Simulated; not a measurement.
**The vacancy V_N (site 1) in Be3N2 (P6_3/mmc) at charge +3**

One charge state (+3) of a vacancy in Be3N2 (P6_3/mmc), run in a cell of 120 host atoms with 1 N taken out.

Main program and level: unnamed code; plane-wave PAW DFT, PBEsol; relaxation and single points of a defect supercell at fixed charge in a uniform background.

### Step 1. The structure

The cell holds 119 atoms: 72 Be and 47 N. Cell: a = 9.829 Å, b = 9.829 Å, c = 9.710 Å, α = 90.0°, β = 90.0°, γ = 120.0°. It derives from Be3N2 (space group P6_3/mmc). Nearest the centre at fractional (0.500, 0.500, 0.500): Be42 at 1.81 Å, Be95 at 1.81 Å, Be94 at 1.81 Å, Be70 at 1.81 Å, Be101 at 1.81 Å, Be6 at 1.81 Å, Be103 at 2.43 Å, Be106 at 2.43 Å. The cell carries charge +3.

Known beforehand: the electronic dielectric constant, (4.54, 4.54, 5.47), and the static one, (11.71, 11.71, 32.82), from a response run on this crystal (DFPT, PBEsol) at that run's own cell.

The cell's shortest repeat is 9.7 Å.

### Step 2. Relaxation, PBEsol

Random displacements of about 0.05 Å break the site symmetry at the start, so that the relaxation can reach a distorted minimum if there is one. Forces are taken at one point at (¼, ¼, ¼). The cell holds 3 electrons fewer than the neutral one, with a uniform background that keeps it neutral on the whole.

File qp3.relax/input.yaml:

```yaml
crystal:
  lattice:
    - [4.25594168, 2.45716908, 0.0]
    - [-4.25594168, 2.45716908, 0.0]
    - [0.0, 0.0, 9.71005664]
  atoms:
    - { symbol: Be, position: [0.0, 0.66666667, 0.07824696] }
    - { symbol: Be, position: [0.33333333, 0.33333333, 0.07824696] }
    - { symbol: Be, position: [0.66666667, 0.0, 0.07824696] }
    - { symbol: Be, position: [0.0, 0.33333333, 0.57824696] }
    - { symbol: Be, position: [0.33333333, 0.0, 0.57824696] }
    - { symbol: Be, position: [0.66666667, 0.66666667, 0.57824696] }
    - { symbol: Be, position: [0.0, 0.33333333, 0.92175304] }
    - { symbol: Be, position: [0.33333333, 0.0, 0.92175304] }
    - { symbol: Be, position: [0.66666667, 0.66666667, 0.92175304] }
    - { symbol: Be, position: [0.0, 0.66666667, 0.42175304] }
    - { symbol: Be, position: [0.33333333, 0.33333333, 0.42175304] }
    - { symbol: Be, position: [0.66666667, 0.0, 0.42175304] }
    - { symbol: Be, position: [0.0, 0.0, 0.25] }
    - { symbol: Be, position: [0.33333333, 0.66666667, 0.25] }
    - { symbol: Be, position: [0.66666667, 0.33333333, 0.25] }
    - { symbol: Be, position: [0.0, 0.0, 0.75] }
    - { symbol: Be, position: [0.33333333, 0.66666667, 0.75] }
    - { symbol: Be, position: [0.66666667, 0.33333333, 0.75] }
    - { symbol: "N", position: [0.0, 0.0, 0.0] }
    - { symbol: "N", position: [0.33333333, 0.66666667, 0.0] }
    - { symbol: "N", position: [0.66666667, 0.33333333, 0.0] }
    - { symbol: "N", position: [0.0, 0.0, 0.5] }
    - { symbol: "N", position: [0.33333333, 0.66666667, 0.5] }
    - { symbol: "N", position: [0.66666667, 0.33333333, 0.5] }
    - { symbol: "N", position: [0.0, 0.66666667, 0.25] }
    - { symbol: "N", position: [0.33333333, 0.33333333, 0.25] }
    - { symbol: "N", position: [0.66666667, 0.0, 0.25] }
    - { symbol: "N", position: [0.0, 0.33333333, 0.75] }
    - { symbol: "N", position: [0.33333333, 0.0, 0.75] }
    - { symbol: "N", position: [0.66666667, 0.66666667, 0.75] }
  supercell: [2, 2, 1]
  defects: [{ vacancy: 111 }]
total_charge: 3
basis:
  ecutwfc: 420
  xc_grid: 2
hamiltonian:
  xc: pbesol
kpoints:
  mp_grid: { grid: [1, 1, 1], shift: [0.25, 0.25, 0.25] }
scf:
  occupations: { method: fixed }
  max_iter: 100
output:
  forces: true
  charged_corrections:
    epsilon: [4.54, 4.54, 5.47]
    static_epsilon: [11.71, 11.71, 32.82]
relax:
  f_tol: 0.02
  max_steps: 80
  random_displacement: { amplitude: 0.05, seed: 2719 }
checkpoint:
  write: "../qp3.relax.run"
  compress: false
  write_wavefunctions: true
  write_every: 100000
```

Command:

```console
$ dft run input.yaml --threads 4 --pin off --max-ram 7536MiB --backend cpu --events-out ev --progress --plain --runs-dir out
```

Numbers of over 12 decimals in the logs are rounded to 6 here.

The program printed:

```text
[... repeated set-up lines and file paths are left out, and long positions are rounded to six places ...]
Engine: dft, aarch64-unknown-linux-gnu
Pseudopotentials: kind: paw
Pseudopotential: Be, paw, valence charge 2, recommended cutoff 420 eV (normal), Be.paw
Pseudopotential: N, paw, valence charge 5, recommended cutoff 420 eV (normal), N.paw
Functional definition: PBEsol
  exchange = pbesol_x
  correlation = pbesol_c
Crystal: 119 atoms, lattice volume = 812.349 Å³
Basis set: ecut = 420 eV, 15933 PW (Γ), exchange–correlation on 144×144×144 points (8 copies of the dense FFT grid, shifted against one another)
Bands: 307, of which v1, the nominal top of the filled ones, is band 188 counted from 1 (187 counted from 0)
Symmetry: 1 space group operations
k-points: 1
Non-local potential: Be, projectors of the file, l = 0: 2, l = 1: 2, l = 2: 1
Non-local potential: N, projectors of the file, l = 0: 2, l = 1: 2, l = 2: 1
PAW form: soft (Blöchl's): semilocal exchange-correlation on the pseudo side does not see the compensation charge
PAW frozen core: Be, regenerated for the run's functional, and the local potential with it (the file was generated under x = pbe(κ = 0.804, μ = 0.219515), c = pbe(β = 0.066725))
PAW frozen core: N, regenerated for the run's functional, and the local potential with it (the file was generated under x = pbe(κ = 0.804, μ = 0.219515), c = pbe(β = 0.066725))
PAW one-centre angular grid: Be, 110 points (default); XC on 64 Gauss nodes
PAW one-centre angular grid: N, 110 points (default); XC on 64 Gauss nodes
Initial density: superposition of atomic densities (neutral atoms scaled as one to the charged cell's electrons: chi_scale 0, normalization atom), corrected by the library's trained network
Initial wavefunctions: pseudopotential atomic-orbital guess
Functional: x = pbesol(κ = 0.804, μ = 0.123457), c = pbesol(β = 0.046)
SCF iter   1: F=—  HF=-24446.331881 eV  |F-HF|=—  |Δ(HF+E_count)|=         —  Δρ=1.16e-2  dr2=7.10e0  ethr=1.77e-3  ⟨swp⟩=6.0  Hψ=1131  notcnv=0  defer=115
preconditioner: auto → Resta (q_TF=auto, 2.400 Å⁻¹)  ε∞=3.7  [insulator: Δε(μ)=0.242 eV  Ē_g=15.367 eV  n_scr=198 (ndim 8)  ℏωp=25.3 eV  f_vac=0.000  ε∞_Penn≈3.7]
SCF iter   2: F=—  HF=-24445.898874 eV  |F-HF|=—  |Δ(HF+E_count)|=   4.33e-1  Δρ=8.53e-3  dr2=1.37e0  ethr=1.77e-3  ⟨swp⟩=3.0  Hψ=319  notcnv=0  defer=117
SCF iter   3: F=—  HF=-24445.647022 eV  |F-HF|=—  |Δ(HF+E_count)|=   2.52e-1  Δρ=4.21e-3  dr2=2.68e-1  ethr=3.65e-4  ⟨swp⟩=3.0  Hψ=229  notcnv=0  defer=117
SCF iter   4: F=—  HF=-24445.589526 eV  |F-HF|=—  |Δ(HF+E_count)|=   5.75e-2  Δρ=2.22e-3  dr2=7.24e-2  ethr=7.14e-5  ⟨swp⟩=3.0  Hψ=440  notcnv=0  defer=117
SCF iter   5: F=—  HF=-24445.583923 eV  |F-HF|=—  |Δ(HF+E_count)|=   5.60e-3  Δρ=1.77e-3  dr2=6.75e-2  ethr=1.93e-5  ⟨swp⟩=3.0  Hψ=345  notcnv=0  defer=117
SCF iter   6: F=—  HF=-24445.578346 eV  |F-HF|=—  |Δ(HF+E_count)|=   5.58e-3  Δρ=6.52e-4  dr2=7.35e-3  ethr=1.80e-5  ⟨swp⟩=2.0  Hψ=193  notcnv=0  defer=117
SCF iter   7: F=—  HF=-24445.577576 eV  |F-HF|=—  |Δ(HF+E_count)|=   7.70e-4  Δρ=2.26e-4  dr2=8.65e-4  ethr=1.95e-6  ⟨swp⟩=1.0  Hψ=307  notcnv=0  defer=117
SCF iter   8: F=—  HF=-24445.577454 eV  |F-HF|=—  |Δ(HF+E_count)|=   1.22e-4  Δρ=8.50e-5  dr2=6.43e-5  ethr=2.30e-7  ⟨swp⟩=3.0  Hψ=337  notcnv=0  defer=117
SCF iter   9: F=-24445.577441 eV  HF=-24445.577445 eV  |F-HF|=4.62e-6  |Δ(HF+E_count)|=   8.43e-6  Δρ=4.01e-5  dr2=9.92e-6  ethr=2.66e-9  ⟨swp⟩=2.0  Hψ=854  notcnv=0
SCF 1 converged in 9 iterations: F = -24445.577441 eV  dr2 = 9.92e-6
  greatest PAW one-centre occupation: 0.790 electrons in one spin orbital (limit 2), on the N atom at site 114 (counted from 0), in its partial waves of l = 0
relax step   1: F+E_penalty+E_count = -24445.57744075 eV  Δ(F+E_penalty+E_count) = +0.000e0 eV  max|allowed force component| = 1.837e0 eV/Å  Δτ_max = 0.0000 Å  (9 SCF iters, dr2 threshold 1.00e-5 eV, accepted)
[... the SCF cycles and remarks between the steps are left out from here to the last step ...]
relax step   2: F+E_penalty+E_count = -24447.75519300 eV  Δ(F+E_penalty+E_count) = -2.178e0 eV  max|allowed force component| = 1.292e0 eV/Å  Δτ_max = 0.0976 Å  (13 SCF iters, dr2 threshold 1.00e-4 eV, accepted)
relax step   3: F+E_penalty+E_count = -24450.34969287 eV  Δ(F+E_penalty+E_count) = -2.594e0 eV  max|allowed force component| = 7.899e-1 eV/Å  Δτ_max = 0.1950 Å  (6 SCF iters, dr2 threshold 1.00e-4 eV, accepted)
relax step   4: F+E_penalty+E_count = -24450.76998446 eV  Δ(F+E_penalty+E_count) = -4.203e-1 eV  max|allowed force component| = 4.705e-1 eV/Å  Δτ_max = 0.1631 Å  (5 SCF iters, dr2 threshold 1.00e-4 eV, accepted)
relax step   5: F+E_penalty+E_count = -24450.88650126 eV  Δ(F+E_penalty+E_count) = -1.165e-1 eV  max|allowed force component| = 1.075e-1 eV/Å  Δτ_max = 0.0464 Å  (5 SCF iters, dr2 threshold 7.85e-5 eV, accepted)
relax step   6: F+E_penalty+E_count = -24450.89561531 eV  Δ(F+E_penalty+E_count) = -9.114e-3 eV  max|allowed force component| = 1.717e-2 eV/Å  Δτ_max = 0.0190 Å  (5 SCF iters, dr2 threshold 7.22e-7 eV, accepted)
iter 1 solved again at ethr=1.53e-10 eV; its pass at ethr=3.10e-3 eV (dr2=5.74e-7 eV) is discarded
SCF iter   1: F=—  HF=-24450.894747 eV  |F-HF|=—  |Δ(HF+E_count)|=         —  Δρ=9.20e-6  dr2=5.73e-7  ethr=1.53e-10  ⟨swp⟩=1.0  Hψ=694  notcnv=0  defer=113
SCF iter   2: F=—  HF=-24450.895616 eV  |F-HF|=—  |Δ(HF+E_count)|=   8.69e-4  Δρ=2.93e-6  dr2=5.14e-8  ethr=2.66e-11  ⟨swp⟩=2.0  Hψ=872  notcnv=0
SCF iter   3: F=-24450.895616 eV  HF=-24450.895616 eV  |F-HF|=1.97e-9  |Δ(HF+E_count)|=   2.65e-9  Δρ=1.64e-6  dr2=1.68e-8  ethr=1.37e-11  ⟨swp⟩=1.0  Hψ=656  notcnv=0
SCF 7 converged in 3 iterations: F = -24450.895616 eV  dr2 = 1.68e-8
relax step   7: F+E_penalty+E_count = -24450.89561556 eV  Δ(F+E_penalty+E_count) = -2.517e-7 eV  max|allowed force component| = 1.721e-2 eV/Å  Δτ_max = 0.0000 Å  (3 SCF iters, accepted)
NSCF: frozen V_eff on 1 k-points
the band table was solved once a step of the walk had ended and its energy, with any forces and stress, was formed, with the checks that follow a solve (1645 applications of the Hamiltonian). They found nothing against the state; [...]
SCF converged after 3 iterations
Free energy (F): -24450.895616 eV
Harris-Foulkes:  -24450.895616 eV  (|F-HF|=1.97e-9)
Internal energy: -24450.895616 eV  (E = F + TS)
E sigma→0 (E₀):  -24450.895616 eV
Fermi energy:    7.541472 eV
--- Per-component energies (eV) ---
  E_band       = 612.010411
  E_kinetic    = 7792.866142
  E_local      = -10025.358924  (includes V_loc(G=0)·N_el)
  E_nonlocal   = 2472.320449
  E_hartree    = 3255.751162
  E_xc         = -4246.342844
  E_vxc        = -5118.744760  (∫ρ·V_xc dr)
  E_paw        = -9896.733026  (= ΣΔE_a)
  E_vpaw       = -1020.579178  (= ΣTr[D̂ρ^β])
  E_aug_tail   = 0.004530  (compensation charges beyond the density's cutoff)
  E_ewald      = -13805.410005
  E_core_change = 2.006900  (= ΣΔE_core)
  E_smearing   = -0.000000  (= −TS)
  E_closure    = 0.000000  (closes the sum)
  E_deformation_potential = 55.654103  (in the stress; not in F)
  Σ components = -24450.895616   (vs F -24450.895616, Δ=0.00e0)
--- Forces (eV/Å), atoms counted from 1 ---
  atom   1  Be    -0.00130421    -0.00346489    -0.00401672
  atom   2  Be     0.00038057    -0.00004016    -0.00184380
  [... 3 atoms left out ...]
  atom   6  Be     0.00159881     0.00955978     0.00962417
  [... 35 atoms left out ...]
  atom  42  Be     0.00425176     0.00429962    -0.00470963
  [... 11 atoms left out ...]
  atom  54  N     -0.01010137     0.00016489    -0.00087158
  [... 15 atoms left out ...]
  atom  70  Be    -0.00620794     0.00993877    -0.00668794
  [... 12 atoms left out ...]
  atom  83  N      0.00773433     0.00069590     0.00055911
  [... 10 atoms left out ...]
  atom  94  Be     0.00672842    -0.00653017     0.00775494
  atom  95  Be    -0.00834885    -0.00791053     0.00209637
  [... 5 atoms left out ...]
  atom 101  Be     0.00152212    -0.00984186    -0.00833352
  [... 1 atom left out ...]
  atom 103  Be     0.00062839    -0.00537871     0.00012507
  [... 2 atoms left out ...]
  atom 106  Be    -0.00355084     0.00064080    -0.00331477
  [... 13 atoms left out ...]
  max |Σ_I F_I| component: 1.86e-5 eV/Å
--- Charged-cell corrections in eV (Makov–Payne, q = +3.000 e, ε = [11.710, 11.710, 32.820]) ---
  F (periodic)     = -24450.895616  (uncorrected; the corrections below are reported, never added to it)
  E_corr1          = +1.118591  (monopole, q²α_M/2ε̄L, of the cell on which ε is isotropic)
  F Makov-Payne    = -24449.777025  (F + E_corr1; no measured alignment; for a localised charge, not one spread in a band: unchecked)
  no potential alignment in this run, which stands beside a crystal: run the host's input off dft write-host-input, and read the two finished runs by dft place-levels (neither reads a slab, a wire or a sheet, whose cell leaves a vacuum)
--- Band table (eV) ---
  k-point 0: bands = ["-8.2761", "-8.0186", "-7.9994", "-7.9033", [... 299 left out ...] "19.3512", "19.4023", "19.4542", "19.4613"]
--- Relaxed structure (7 steps of the walk, 7 accepted, 0 SCFs on fresh bases) ---
  F+E_penalty+E_count = -24450.89561556 eV   max|allowed force component| = 1.721e-2 eV/Å
  atoms:
    - { symbol: Be, position: [-0.001573, 0.332831, 0.077835] }
    - { symbol: Be, position: [0.164131, 0.164404, 0.075690] }
    [... 3 atoms left out ...]
    - { symbol: Be, position: [0.297429, 0.297729, 0.589111] }
    [... 35 atoms left out ...]
    - { symbol: Be, position: [0.297572, 0.500582, 0.410872] }
    [... 11 atoms left out ...]
    - { symbol: N, position: [0.335398, 0.665136, 0.500018] }
    [... 15 atoms left out ...]
    - { symbol: Be, position: [0.500141, 0.297594, 0.410889] }
    [... 12 atoms left out ...]
    - { symbol: N, position: [0.664913, 0.335545, 0.499860] }
    [... 10 atoms left out ...]
    - { symbol: Be, position: [0.500058, 0.703034, 0.589064] }
    - { symbol: Be, position: [0.702810, 0.500047, 0.589123] }
    [... 5 atoms left out ...]
    - { symbol: Be, position: [0.702919, 0.703035, 0.410858] }
    [... 1 atom left out ...]
    - { symbol: Be, position: [0.500292, 0.500483, 0.244098] }
    [... 2 atoms left out ...]
    - { symbol: Be, position: [0.500080, 0.500231, 0.755949] }
    [... 13 atoms left out ...]
```

Elapsed: 1.7 min, on 4 threads of Arm Neoverse V1, shared host; peak memory 1.7 GiB.

Step by step:

```
step  energy less that of the first step (eV)  largest force component (eV/Å)
   1                                   0.0000                          1.8373
   2                                  -2.1778                          1.2920
   3                                  -4.7723                          0.7899
   4                                  -5.1925                          0.4705
   5                                  -5.3091                          0.1075
   6                                  -5.3182                          0.0172
   7                                  -5.3182                          0.0172
```

The atoms that moved most (Å, from the sites as typed, ahead of the random displacement, the mean shift of all atoms taken out):

| atom | dx | dy | dz | length |
| --- | --- | --- | --- | --- |
| Be95 | 0.309 | 0.175 | 0.106 | 0.371 |
| Be70 | 0.307 | -0.178 | -0.105 | 0.370 |
| Be94 | -0.307 | 0.176 | 0.105 | 0.370 |
| Be101 | 0.001 | 0.354 | -0.106 | 0.370 |
| Be42 | -0.308 | -0.175 | -0.105 | 0.370 |
| Be6 | -0.001 | -0.354 | 0.106 | 0.369 |
| Be77 | 0.013 | -0.022 | 0.108 | 0.111 |
| Be15 | -0.012 | -0.021 | -0.106 | 0.109 |

The largest force component ends at 0.0172 eV/Å, within the tolerance of 0.02 eV/Å. The energy fell by 5.32 eV, counted from the randomly displaced start.

The atoms nearest to the centre after the run:

| atom | distance (Å) |
| --- | --- |
| Be6 | 2.170 |
| Be70 | 2.170 |
| Be42 | 2.172 |
| Be95 | 2.173 |
| Be94 | 2.175 |
| Be101 | 2.175 |
| Be103 | 2.485 |
| Be106 | 2.485 |

(Part 1 of 2 ends here.)

[Logs are printed without paths, hosts, clocks, repeated set-up lines and the standing remarks that a program may print on its own settings, such as how far it seeks lower states.]

[Hosts, paths, dates, database ids (printed as entryN), source tags and the programs' standing remarks are cut or masked in the printed files.]

[A defect's name tells the site on which it was built; relaxed atoms can leave that site.]

[For some hosts the program warned that the k-mesh of the response run may be too coarse for force constants and the static dielectric constant; such warnings are not shown here.]
